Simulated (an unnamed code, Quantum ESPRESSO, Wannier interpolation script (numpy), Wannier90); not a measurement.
# Do two codes agree on the Hall response of CrTe?, part 2 of 2

Aim: run one cell of CrTe through two programs and see how far the Hall conductivities agree.

unnamed code, and Quantum ESPRESSO with Wannier90; PBE, plane waves, spinors with spin–orbit coupling; Wannier interpolation.

So far. Step 4 (Berry-phase sums): On the meshes from coarse to fine the spin Hall component z:xy at 300 K reads -7, -34 and -37 (hbar/e) S/cm. The last step changes it by about 7 %. Step 5 (Self-consistent run, Quantum ESPRESSO): The run ends ferromagnetic, in the typed pattern.

**8. Wannier90**

Level of this step: PBE plane-wave DFT on spinors with spin-orbit coupling, PseudoDojo norm-conserving fully relativistic potentials; Wannier functions (Wannier90).

The subspace is chosen for smoothness across the zone with the frozen states kept; with no localisation steps the functions are the projections of the trial orbitals on that subspace.

w.win reads:

```
num_wann = 40
num_bands = 62
exclude_bands = 1-36
dis_win_max = 23.73
dis_froz_max = 16.69
dis_num_iter = 100
dis_conv_tol = 1e-7
dis_mix_ratio = 0.8
num_iter = 0
conv_tol = 1e-6
conv_window = 4
num_print_cycles = 50
guiding_centres = true
spinors = true
spn_formatted = true
write_u_matrices = true
begin projections
f=0.000000,0.000000,0.000000:s;d
f=0.000000,0.000000,0.500000:s;d
f=0.333333,0.666667,0.250000:s;p
f=0.666667,0.333333,0.750000:s;p
end projections
begin unit_cell_cart
ang
 3.98100000 0.00000000 0.00000000
 -1.99050000 3.44764713 0.00000000
 0.00000000 0.00000000 6.21100000
end unit_cell_cart
begin atoms_frac
Cr 0.00000000 0.00000000 0.00000000
Cr 0.00000000 0.00000000 0.50000000
Te 0.33333333 0.66666667 0.25000000
Te 0.66666667 0.33333333 0.75000000
end atoms_frac
mp_grid = 4 4 3
begin kpoints
 0.0000000000 0.0000000000 0.0000000000
 0.0000000000 0.0000000000 0.3333333333
 0.0000000000 0.0000000000 0.6666666667
 ... (the rest of the uniform mesh)
end kpoints
```

The run is started by

```bash
> OMP_NUM_THREADS=1 mpirun -n 16 wannier90.x w > wannier90.out
```

The log of the run:

```text
[excerpt: banners, tables of k-points and intermediate centres left out]
                                    SYSTEM
                                    ------
                              Lattice Vectors (Ang)
                    a_1     3.981000   0.000000   0.000000
                    a_2    -1.990500   3.447647   0.000000
                    a_3     0.000000   0.000000   6.211000
                   Unit Cell Volume:      85.24649  (Ang^3)
                        Reciprocal-Space Vectors (Ang^-1)
                    b_1     1.578293   0.911228  -0.000000
[...]
 All done: wannier90 exiting
```

Hardware: 16 MPI ranks of Arm Neoverse V2, shared host.

Wannier90's subspace iteration was stopped at its cap, which is common practice; the check of the interpolation is the first test of the model.

Read from the output:

```
gauge-invariant spread : 57.89 Å²
diagonal spread        : 2.937 Å²
off-diagonal spread    : 38.68 Å²
total spread           : 99.50 Å²
```

Interpolated by postw90 (geninterp) along a path through the zone, the model misses the run's bands near the Fermi energy by 46 meV r.m.s. (269 meV at most).

**9. Interpolation on dense meshes**

The same sums are made on Wannier90's model.

A script takes Wannier90's subspace and gauge as they are, with no iterations of its own, and reads the exact spin matrices. Pairs of states closer than 0.02 eV are damped in the spin and orbital sums (the key broadening serves the optics alone). Meshes are rounded to multiples of the Wannier mesh, and the results are averaged over the point group, which imposes its zeros and equalities. Vectors are given as (σ_yz, σ_zx, σ_xy). The axis is that of the majority spin, which the programs print as a positive magnetization (up less down electrons); the magnetic moment of electrons points against their spin, so papers that count along it give the other sign.

berry.in reads:

```
seed = w
model = wannier90
reduce_mesh = true
fermi_energy = 13.69282
temperature = 300
threads = 16
electrons = 24
moments = -0.000 0.000 3.499  0.000 -0.000 3.499  -0.000 0.000 -0.081  -0.000 -0.000 -0.081
meshes = 24 24 18  56 56 42  84 84 63
outer_window = -0.24 23.73
frozen_window = -0.24 16.69
broadening = 0.05
plane = -0.5 -0.0 -0.5  1 0 0  0 0 1
plane_points = 61
node_window = 0.2
node_mesh = 10
```

The run is started by

```bash
> python berry.py berry.in
```

The log of the run:

```text
Wannier interpolation of Berry-phase quantities

 bands 62, functions 40, k-points 48 (4 4 3), neighbours 8
 states in the outer window: 49 to 60; frozen: 34 to 37
 subspace: Omega_I = 57.8891 A^2 [...]; least singular value of the projections 2.14e-11; [...]; share on the trial orbitals 0.9368
 total spread 99.5016 A^2
   n      centre (A)                     spread (A^2)
   1   -0.0243    0.0032    0.0452     6.2409
   2   -0.2901    0.1092   -0.0552     9.6735
   3   -0.0002    0.0001    0.0000     0.8339
   4    0.0086   -0.0028    0.0011     2.1464
   5   -0.0001   -0.0001   -0.0001     0.8715
   6   -0.0045    0.0006    0.0001     1.3413
[...]
sums are averaged over 24 operations of the point group (12 with time reversal)
 Fermi level of the model for 24 electrons at 300 K: 13.6897 eV (-3 meV from the typed one)
 model ready after 3 s

 anomalous Hall conductivity at the Fermi level (S/cm)
   mesh            T = 0: yz          zx          xy    |  T: yz          zx          xy       seconds   points summed
   24   24   18          0.0         0.0       264.9  |         0.0         0.0       273.8       3.3     10368
   56   56   42          0.0         0.0       257.3  |         0.0         0.0       281.1       3.0      9216
   84   84   63          0.0         0.0      -268.3  |         0.0         0.0       191.2       7.5     25344
 mesh 24 24 18: spin Hall z:xy x:yz y:zx     -78.6      74.3     265.0; orbital     549.2     444.5     883.6; Nernst   0.000   0.000  -3.939
 mesh 56 56 42: spin Hall z:xy x:yz y:zx    -110.1      -0.7     302.6; orbital     550.4     456.7     893.4; Nernst   0.000   0.000  -4.135
 mesh 84 84 63: spin Hall z:xy x:yz y:zx    -102.7       1.0     297.2; orbital     548.9     455.5     890.2; Nernst   0.000   0.000  -3.867
 largest part removed by the averaging on the shifted mesh 24 24 18 (noise of model and mesh): ahc 31, shc 48, ohc 35

 at the Fermi level, T = 300 K: states below 24.000, density of states 2.417 /eV a cell
 anomalous Nernst conductivity yz zx xy (A/(m K)):     0.000     0.000    -3.867
 plasma energies xx yy zz (eV):    3.633    3.633    4.632
 spin moment of the model (muB):    0.000    0.000    7.431
 orbital moment about the atoms (muB):   0.0000   0.0000   0.0035
 spin Hall conductivity ((hbar/e) S/cm); rows current, columns field
   x         0.0        0.0        0.0
             0.0        0.0        1.0
             0.0     -297.2        0.0
   y         0.0        0.0       -1.0
             0.0        0.0        0.0
           297.2        0.0        0.0
   z         0.0     -102.7        0.0
           102.7        0.0        0.0
             0.0        0.0        0.0
 orbital (atom-centred) Hall conductivity ((hbar/e) S/cm); rows current, columns field
   x         0.0        0.0        0.0
             0.0        0.0      455.5
             0.0     -890.2        0.0
   y         0.0        0.0     -455.5
             0.0        0.0        0.0
           890.2        0.0        0.0
   z         0.0      548.9        0.0
          -548.9        0.0        0.0
             0.0        0.0        0.0
[...]
curvature map on 61 x 61 points: largest |Omega| x y z (A^2)      673.5      587.9      389.6

 touching points of neighbouring bands within 0.2 eV: 29 found (9 s; the search isn't exhaustive)
    k (fractional)              lower band  E-EF (eV)  Chern number
   0.3133   0.3297   0.0256       25      -0.001       +1
   0.4125  -0.3932   0.4383       24       0.124       +1
   0.4198  -0.3927  -0.4099       24       0.080       -1
  -0.1798   0.4273  -0.0005       24       0.198 line or unresolved
  -0.4203   0.3958   0.3921       24       0.029       -1
   0.3136   0.1051   0.0048       24      -0.155 line or unresolved
   0.1184   0.2922   0.0003       24      -0.067 line or unresolved
   0.2277   0.0877  -0.1739       24      -0.004 line or unresolved
   0.2868  -0.0443  -0.1687       24      -0.110       +1
  -0.4145   0.4709  -0.3971       24       0.080 line or unresolved
  -0.2602  -0.2704   0.0001       25       0.180 line or unresolved
  -0.0118   0.4067   0.3367       24      -0.124 line or unresolved
  -0.4000  -0.3995  -0.1274       24       0.061       +1
   0.4203  -0.0267  -0.4098       24       0.079 line or unresolved
   0.4867  -0.4969   0.4284       24       0.136       +1
  -0.0102   0.4056  -0.3361       24      -0.127       -1
   0.4190   0.0047   0.4422       24       0.143       -1
  -0.4228   0.0388   0.3883       24       0.049 line or unresolved
   0.2672  -0.0927   0.1806       24       0.112       +1
  -0.4150   0.0105   0.3693       24      -0.048 line or unresolved
   0.0853  -0.4374  -0.3285       24       0.052 line or unresolved
  -0.4180   0.0528  -0.4034       24       0.104 line or unresolved
   0.3727   0.3721   0.0005       24      -0.104 line or unresolved
   0.4490   0.4077  -0.1982       24       0.100       -1
  -0.3956   0.4229   0.4269       24       0.133       +1
  -0.1198   0.2415   0.2518       23      -0.173       +1
   0.0098  -0.3546  -0.4876       24       0.075       -1
   0.3414   0.0077  -0.4907       24       0.083       -1
   0.0091   0.3413  -0.4885       24       0.084       -1

 done after 32 s
```

Run time: 32 s. Hardware: 16 threads; peak memory 0.41 GiB.

The model follows the run's bands within 1.5 eV of the Fermi energy to 46 meV r.m.s. and 269 meV at worst, inside the 50 and 400 meV that were set as limits.

On the meshes from coarse to fine the Hall conductivity along the spin axis at 300 K reads 274, 281 and 191 S/cm. The last step changes it by about 47 %, so the sum is not converged.

On the meshes from coarse to fine the spin Hall component z:xy at 300 K reads -79, -110 and -103 (hbar/e) S/cm. The last step changes it by about 7 %.

**10. The two chains compared**

Potentials: norm-conserving in the unnamed code, norm-conserving in Quantum ESPRESSO (PseudoDojo in both, but not the same files for Te). Cutoffs 1020 and 1088.5 eV, self-consistent meshes 6×6×4 and 6×6×4, smearing 0.05 and 0.05 eV.

```tsv
quantity	unnamed code	Quantum ESPRESSO
Hall conductivity along the spin axis (S/cm)	193	191
spin Hall conductivity ((hbar/e) S/cm)	-37	-103
miss along the path near the Fermi energy, r.m.s. (eV)	0.04757	0.0464
```

The runs together. Table of anomalous Hall conductivity by shift of the Fermi energy, zero at the neutral filling:

```tsv
shift of the Fermi energy (eV)	unnamed code (S/cm)	Quantum ESPRESSO (S/cm)
-1.50	94.5	63.2
-1.35	-549	-653
-1.20	-216	-158
-1.05	-259	-185
-0.95	-466	-342
-0.80	-492	-482
-0.65	-206	-334
-0.50	-384	-480
-0.35	-165	-280
-0.20	-309	-309
-0.05	24.3	-39.8
0.00	193	191
0.05	321	494
0.20	-115	82
0.35	-536	-1052
0.50	-541	-617
0.65	-482	-654
0.80	-575	-795
0.95	-1075	-1343
1.05	-1217	-1335
1.20	-914	-570
1.35	-629	-346
1.50	-507	-220
```

**11. Results**

| Item | Value |
| --- | --- |
| Hall conductivity along the spin axis, the unnamed code | 193 S/cm |
| Hall conductivity along the spin axis, Quantum ESPRESSO | 191 S/cm |
| spin Hall conductivity, the unnamed code | -37 (hbar/e) S/cm |
| spin Hall conductivity, Quantum ESPRESSO | -103 (hbar/e) S/cm |

What this shows: The Hall conductivities, 193 and 191, differ by 1.0 % of the larger, which lies inside the last mesh step of the sums (90), so no difference between the programs is shown. The spin Hall conductivities, -37 and -103, differ by 64 % of the larger, more than the last mesh step of either sum. The cause can lie in the models or in the self-consistent states themselves; these runs don't tell which. In doubt for the unnamed code: the Hall value (on a common mesh another Wannier model of this state gives -76.4 against 184 for one component; a trial orbital is missing at some k-point) and the spin Hall value (on the coarsest mesh the averaging over the point group removed a part that isn't small against it; on a common mesh the model from a second program gives -103 against -36.8 for one component; a trial orbital is missing at some k-point). A shift of the Fermi energy by ±0.1 eV moves the largest component of the unnamed-code model between -141 and 321 S/cm, so doping, disorder or another functional can change it much. The curve is so steep there that the model's miss of 48 meV alone stands for about 141 S/cm. In doubt for Quantum ESPRESSO: the Hall value (not converged in the mesh; a trial orbital is missing at some k-point) and the spin Hall value (on a common mesh the model from a second program gives -36.8 against -103 for one component; a trial orbital is missing at some k-point). Over the scan the two curves (xy) lie furthest apart at a shift of 0.35 eV (-536 against -1052), which is 38 % of the larger curve's peak. Both models are summed by one script on like meshes, so this tests the states and the Wannier functions, not the sum. The spin operators differ too: projected for the unnamed code, exact for Quantum ESPRESSO. postw90, at 0 K, on coarse meshes and at the typed Fermi energy, gives a Hall vector of (-5, 52, 209) S/cm on 40×40×30; sums at 0 K on such meshes scatter, so these are rough checks. The self-consistent runs give net moments of 7.50 and 7.51 μB a cell. In the results only the spin Hall component with the spin along the moments is given; where spin–orbit splittings are small, it also hangs on the damping of close pairs (0.02 eV here). Only the intrinsic part is computed; wherever there are carriers, scattering adds side-jump and skew parts of either sign. The typed magnetic state was kept; it was not shown to be the lowest, and a real sample may order otherwise.

[Logs and program files are shortened in this print: banners, set-up blocks, solver, clock and traceback lines can be left out without a mark of their own.]

[Logs are printed without paths, hosts, clocks, repeated set-up lines and the standing remarks that a program may print on its own settings, such as how far it seeks lower states.]

[Hosts, paths, dates, database ids (printed as entryN), source tags and the programs' standing remarks are cut or masked in the printed files.]

[Where a cell is said to come from a database of computed structures, the database is the Materials Project.]

[Lattice constants of own cells that a recipe calls measured were typed without a cited source.]

[This study's Quantum ESPRESSO runs used version 7.5.]
